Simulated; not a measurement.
**Angle-resolved view of bilayer H-MoTe2**

Aim: the bands that angle-resolved photoemission would see on bilayer H-MoTe2, and the vacuum level.

From the literature, measured:
- Band energy, valence band top at K minus valence band top at Gamma, bilayer: 0 eV (ARPES (45 eV synchrotron); exfoliated bilayer, measured at 30-40 K; K and Gamma tops degenerate only within experimental resolution; printed as 0 without uncertainty). “Direct Measurement of the Electronic Structure and band gap nature of atomic-layer-thick 2H-MoTe2”, 2020, arxiv:2001.05894.
- Spin–orbit splitting, valence band splitting at K, bilayer (SOC plus interlayer coupling): 225 meV (ARPES (45 eV synchrotron), Gaussian fit of EDC; exfoliated bilayer, measured at 30-40 K; splitting combines spin-orbit and interlayer coupling; measured at a different photon energy from the monolayer). “Direct Measurement of the Electronic Structure and band gap nature of atomic-layer-thick 2H-MoTe2”, 2020, arxiv:2001.05894.
- Band energy, P1 minus P2 PL peak separation (P1 tentatively interlayer exciton from upper conduction band CB2 at K; compared with splitting of two lowest conduction bands at K): 33.9 meV (photoluminescence, multi-Voigt fit; exfoliated bilayer on PDMS, no applied strain; 300 K; Tentative interlayer exciton assignment; separation of overlapping fitted exciton peaks, not a direct conduction-band splitting; P1 seen only at room temperature). “Strain Induced Indirect-to-Direct Bandgap Transition, Photoluminescence Enhancement, and Linewidth Reduction in Bilayer MoTe2”, 2022, arxiv:2209.11835.

Program: an electronic-structure code. Level of theory: DFT, PBE, plane-wave PAW, default files, scalar-relativistic, in the first sound run; inputs show where later runs differ. Results are calculated unless marked as measured.

Most raw output is cut from this account.

### 1. The starting structure

Symmetry: P6_3/mmc, No. 194, hexagonal system. Conventional cell: a = 3.518 Å, b = 3.518 Å, c = 13.974 Å, α = 90.00°, β = 90.00°, γ = 120.00°. Nearest to Te lie 3 Mo at 2.72 Å. Nearest to Mo lie 6 Te at 2.72 Å. Farther neighbours and most contacts between anions are not listed.

### 2. The crystal that the slab is cut from

The crystal itself, as given and without relaxation, is the reference for what the surface changes.

input.yaml reads:

```yaml
crystal:
  lattice:
    - [3.5182, 0.0, 0.0]
    - [-1.7591, 3.0468505756, 0.0]
    - [0.0, 0.0, 13.9736]
  atoms:
    - { symbol: Te, position: [0.6666666667, 0.3333333333, 0.379] }
    - { symbol: Te, position: [0.3333333333, 0.6666666667, 0.879] }
    - { symbol: Te, position: [0.6666666667, 0.3333333333, 0.121] }
    - { symbol: Te, position: [0.3333333333, 0.6666666667, 0.621] }
    - { symbol: Mo, position: [0.6666666667, 0.3333333333, 0.75] }
    - { symbol: Mo, position: [0.3333333333, 0.6666666667, 0.25] }
kpoints:
  mp_grid: { grid: [12, 12, 2] }
scf:
  occupations: { method: fermi_dirac, width: 0.02 }
  n_extra_bands: 12
hamiltonian:
  xc: pbe
  pseudopotentials: { kind: paw }
output:
  forces: true
  stress: true
  efg: { contact_densities: true }
  dos:
    projected: true
    de: 0.05
    e_range: [-30, 12]
    nscf_kmesh: { grid: [12, 12, 4] }
```

Command:

```
$ dft run input.yaml --threads 4 --pin off --max-ram 12288MiB --backend cpu --events-out ev --progress --plain --runs-dir out
```

Run time: 12 s. Hardware: 4 threads of Arm Neoverse V1, shared host; peak memory 0.7 GiB; 44 s of CPU time.

This step gave:

```yaml
free_energy: -37833.3946 eV
fermi_energy: 12.83 eV
symmetry_operations: 24
pressure: 2.929 GPa
gap_on_the_k_mesh: 0.7600 eV
zero_of_energy: valence-band maximum
share_of_occupied_states_in_no_projected_shell: 0.0109 of the occupied states in the window
```

The DOS has structure finer than the step of the table below, so its rows give means over 1 eV, whole bins alone (the curve runs from -14.5 to 5.39 eV). Peaks (eV: height): total -4.8: 7.90, -1.4: 9.73, 1.6: 10.9, 3.2: 7.91; Te 5p -4.8: 5.72, -3.3: 4.11, -1.4: 4.86, 3.2: 4.55; Mo 4d -1.4: 4.44, -1.1: 3.62, -0.5: 4.16, 1.6: 7.55; Te 5s -10.6: 6.00; Mo 5s -12.6: 0.350, -5.0: 0.307, 1.6: 0.323, 4.5: 0.656.

* holds the states left over by the projection beside any projected weight of its own. The DOS by E, zero at the valence-band maximum; means over each step; values in states/eV/cell:

```tsv
E (eV)	total	Te 5p	Mo 4d	Te 5s	Mo 5s	Mo 5p*	Te 4d
-14	0	0	0	0	0	0	0
-13	0.400	0.0116	0.00283	0.249	0.135	5.9e-4	1.3e-5
-12	1.88	0.115	0.0469	1.42	0.286	0.0121	1.5e-4
-11	5.00	0.220	0.435	4.15	0.159	0.0349	5.6e-4
-10	0.720	0.00777	0.109	0.601	4.8e-4	0.00139	4.5e-5
-9	0	0	0	0	0	0	0
-8	0	0	0	0	0	0	0
-7	0	0	0	0	0	0	0
-6	0.334	0.246	0.0475	0.00853	0.0297	0.00285	8.4e-5
-5	4.61	3.26	0.993	0.105	0.201	0.0498	0.00189
-4	3.66	2.40	0.932	0.172	0.106	0.0499	0.00169
-3	5.43	3.19	1.83	0.219	0.105	0.0880	0.00304
-2	6.11	3.19	2.61	0.158	0.0374	0.109	0.00319
-1	6.16	2.77	3.12	0.0856	0.0437	0.142	0.00278
0	1.70	0.692	0.927	0.0282	0.0188	0.0343	4.0e-4
1	3.36	0.801	2.35	0.0601	0.0505	0.101	0.00118
2	6.69	2.46	3.70	0.155	0.0945	0.276	0.00271
3	4.30	2.30	1.60	0.133	0.0269	0.231	0.00163
4	2.14	0.861	0.664	0.0781	0.266	0.271	7.3e-4
```

Recipe: projected DOS times atomic cross section and asymmetry factor (linear light, 54.7° from the polarisation), occupied states only, Fermi edge at 20 K, a Lorentzian width of 0.2 eV growing by 0.08 eV per eV of binding energy, and a resolution of 0.35 eV. Curves are cut 10 eV under the photon energy, above any shell that the free atom's threshold puts out of reach, or at the lower edge of the window: 11.2 eV at 21.2 eV, 14.5 eV at 40.8 eV, 14.5 eV at 1486.7 eV and 14.5 eV at 5950 eV. Matrix elements of the solid and inelastic losses aren't modelled, nor non-dipole terms, which matter above 3 keV.

How the area divides among the shells (%):

```tsv
shell	21.2 eV	40.8 eV	1486.7 eV	5950 eV
Te 5s	0.2	1.9	23.4	42.2
Te 5p	28.5	12.1	39.1	47.5
Mo 5s	0.0	0.1	0.9	1.6
Mo 4d	71.2	85.9	36.1	8.5
```

### 3. Relaxation

System of this step: Te2Mo. The cell holds 6 atoms: 4 Te and 2 Mo. Its edges and angles: a = 3.518 Å, b = 3.518 Å, c = 25.592 Å, α = 90.0°, β = 90.0°, γ = 120.0°. It derives from Te2Mo. How the cell was made: sheets cut from a layered crystal; 2 sheets. Regions: L1, 1 atom (1 Te); L2, 1 atom (1 Mo); L3, 1 atom (1 Te); rest, 3 atoms (2 Te and 1 Mo). Vacuum lies along c.

The cut or typed positions aren't at rest, and spectra shift with geometry, so the relaxation comes first. A dispersion term is on, which sets the spacing of the sheets.

input.yaml reads:

```yaml
crystal:
  lattice:
    - [3.5182, 0.0, 0.0]
    - [-1.7591, 3.046850576, 0.0]
    - [0.0, 0.0, 25.5919888]
  atoms:
    - { symbol: Te, position: [0.333333333, 0.666666667, 0.70693954] }
    - { symbol: Mo, position: [0.666666667, 0.333333333, 0.636503655] }
    - { symbol: Te, position: [0.333333333, 0.666666667, 0.566067769] }
    - { symbol: Te, position: [0.666666667, 0.333333333, 0.433932231] }
    - { symbol: Mo, position: [0.333333333, 0.666666667, 0.363496345] }
    - { symbol: Te, position: [0.666666667, 0.333333333, 0.29306046] }
kpoints:
  mp_grid: { grid: [6, 6, 1] }
scf:
  occupations: { method: fermi_dirac, width: 0.02 }
  n_extra_bands: 8
hamiltonian:
  xc: pbe
  pseudopotentials: { kind: paw }
  dispersion: d3bj
output:
  forces: true
  write_potential: true
  volumetric_format: []
relax:
  f_tol: 0.03
  max_steps: 45
  cell: { fix: [c, alpha, beta] }
```

Run time: 10 s. Hardware: 4 threads; peak memory 0.72 GiB.

Relaxation path:

```tsv
step	energy less that of the first step (eV)	largest force component (eV/Å)	pressure (GPa)	volume (Å³)
1	0.0000	0.1952	-0.10	274.33
2	0.0570	0.6642	-0.45	265.69
3	-0.0132	0.0240	-0.15	272.08
4	-0.0141	0.0407	0.05	271.34
5	-0.0142	0.0018	-0.01	271.60
6*	-0.0139	0.0018	-0.01	271.60
```

Relaxation steps marked * repeat the geometry before them on a plane-wave basis chosen anew for their cell, so energy and pressure can jump there. Relaxation step 2 was tried and not accepted.

Forces are held to the 12 operations that the run works with; a distortion that breaks them can't arise in this run.

```tsv
cell as run	before	after	change
a (Å)	3.518	3.501	-0.5 %
b (Å)	3.518	3.501	-0.5 %
```

The atoms that moved most (Å, along periodic axes as changes of fractional coordinates times the final cell, across vacuum about the mean position):

```tsv
atom	dx	dy	dz	length
Te4	0.000	0.000	0.086	0.086
Te3	0.000	0.000	-0.086	0.086
Mo5	0.000	0.000	0.070	0.070
Mo2	0.000	0.000	-0.070	0.070
Te1	0.000	0.000	-0.057	0.057
Te6	0.000	0.000	0.057	0.057
```

The relaxed structure:

```cif
data_structure
_symmetry_space_group_name_H-M 'P 1'
_symmetry_Int_Tables_number 1
_cell_length_a 3.5007
_cell_length_b 3.5007
_cell_length_c 25.5920
_cell_angle_alpha 90.000
_cell_angle_beta 90.000
_cell_angle_gamma 120.000
_cell_volume 271.60
loop_
_atom_site_label
_atom_site_type_symbol
_atom_site_fract_x
_atom_site_fract_y
_atom_site_fract_z
_atom_site_occupancy
Te1 Te 0.33333 0.66667 0.70472 1
Mo2 Mo 0.66667 0.33333 0.63376 1
Te3 Te 0.33333 0.66667 0.56271 1
Te4 Te 0.66667 0.33333 0.43729 1
Mo5 Mo 0.33333 0.66667 0.36624 1
Te6 Te 0.66667 0.33333 0.29528 1
```

A gap read on the k-mesh alone can miss the band edges.

This step gave:

```yaml
free_energy: -37836.2247 eV
fermi_energy: 5.243 eV
symmetry_operations: 12
pressure: -0.01021 GPa
gap_on_the_k_mesh: 0.9170 eV
ionisation_potential_upper_face: 4.663 eV
upper_vacuum_level_less_the_lowest_empty_level_kohn_sham_affinity: 3.746 eV
ionisation_potential_lower_face: 4.663 eV
```

The relaxation ends with a largest force component of 0.0018 eV/Å.

(Continued in part 2 of 3.)

[Logs are printed without paths, hosts, clocks, repeated set-up lines and the standing remarks that a program may print on its own settings, such as how far it seeks lower states.]

[Hosts, paths, dates, database ids (printed as entryN), source tags and the programs' standing remarks are cut or masked in the printed files.]

[Maps of the electrostatic potential energy from the program leave out the sawtooth potential of an applied field or a dipole correction, so their vacuum need not be flat; work functions include it.]
